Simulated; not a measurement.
# Calculated records

YCu (Pm-3m): from the cell to its phonons. The structure is cubic, space group Pm-3m (No. 221). The conventional cell has a = 3.425 Å, b = 3.425 Å, c = 3.425 Å, α = 90.00°, β = 90.00°, γ = 90.00°. Nearest to Y lie 8 Cu at 2.97 Å. Nearest to Cu lie 8 Y at 2.97 Å. Farther neighbours are not listed. The calculation used DFT PBEsol, scalar-relativistic, plane waves, PAW; PAW set soft_1, with cutoff 420 eV, 12×12×12 k-mesh, 4×4×4 q-mesh, Methfessel-Paxton occupations, smearing width 0.2 eV, PAW set soft 1 in one of its runs. The space group after relaxation (within 0.01 Å) is Pm-3m and the volume per atom is 20.1 Å³. The electronic character is no gap on this mesh. The highest optical mode at the zone centre (no LO-TO term) is 147 cm⁻¹, the lowest optical zone-centre mode is 147 cm⁻¹ and the lowest mode on the q mesh (acoustic modes at Γ apart) is 34.4 cm⁻¹. The highest frequency on the path or at a solved wavevector is 173 cm⁻¹ and the zero-point energy per atom is 20.5 meV. The heat capacity at 300 K is 24.3 J/(mol atoms K). The vibrational entropy at 300 K is 42.8 J/(mol atoms K). The Debye temperature (second moment) is 216 K and the imaginary modes on the 4×4×4 q mesh are none. It took 4 runs, 6 min in all on 4 threads of Arm Neoverse V1, shared host (the runs of this entry). The structure is a minimum as far as tested: no mode is imaginary at the 10 irreducible wavevectors of the 4×4×4 mesh, and the softest away from the acoustic zeros lies at 34 cm⁻¹. The optical modes at Γ form one degenerate level at 147 cm⁻¹. With no gap, or one that is small against the smearing, the frequencies hang on the k mesh and the smearing, most of all near Kohn anomalies. The PAW files were made for PBE and serve the other functionals too. These are harmonic frequencies at zero temperature: anharmonic shifts, linewidths and thermal expansion are left out.

```
Y Cu
1.0
     3.42461    0.00000    0.00000
     0.00000    3.42461    0.00000
     0.00000    0.00000    3.42461
Y Cu
1 1
Cartesian
  0.0000 0.0000 0.0000
  1.7123 1.7123 1.7123
```

[Logs are printed without paths, hosts, clocks, repeated set-up lines and the standing remarks that a program may print on its own settings, such as how far it seeks lower states.]

[Hosts, paths, dates, database ids (printed as entryN), source tags and the programs' standing remarks are cut or masked in the printed files.]
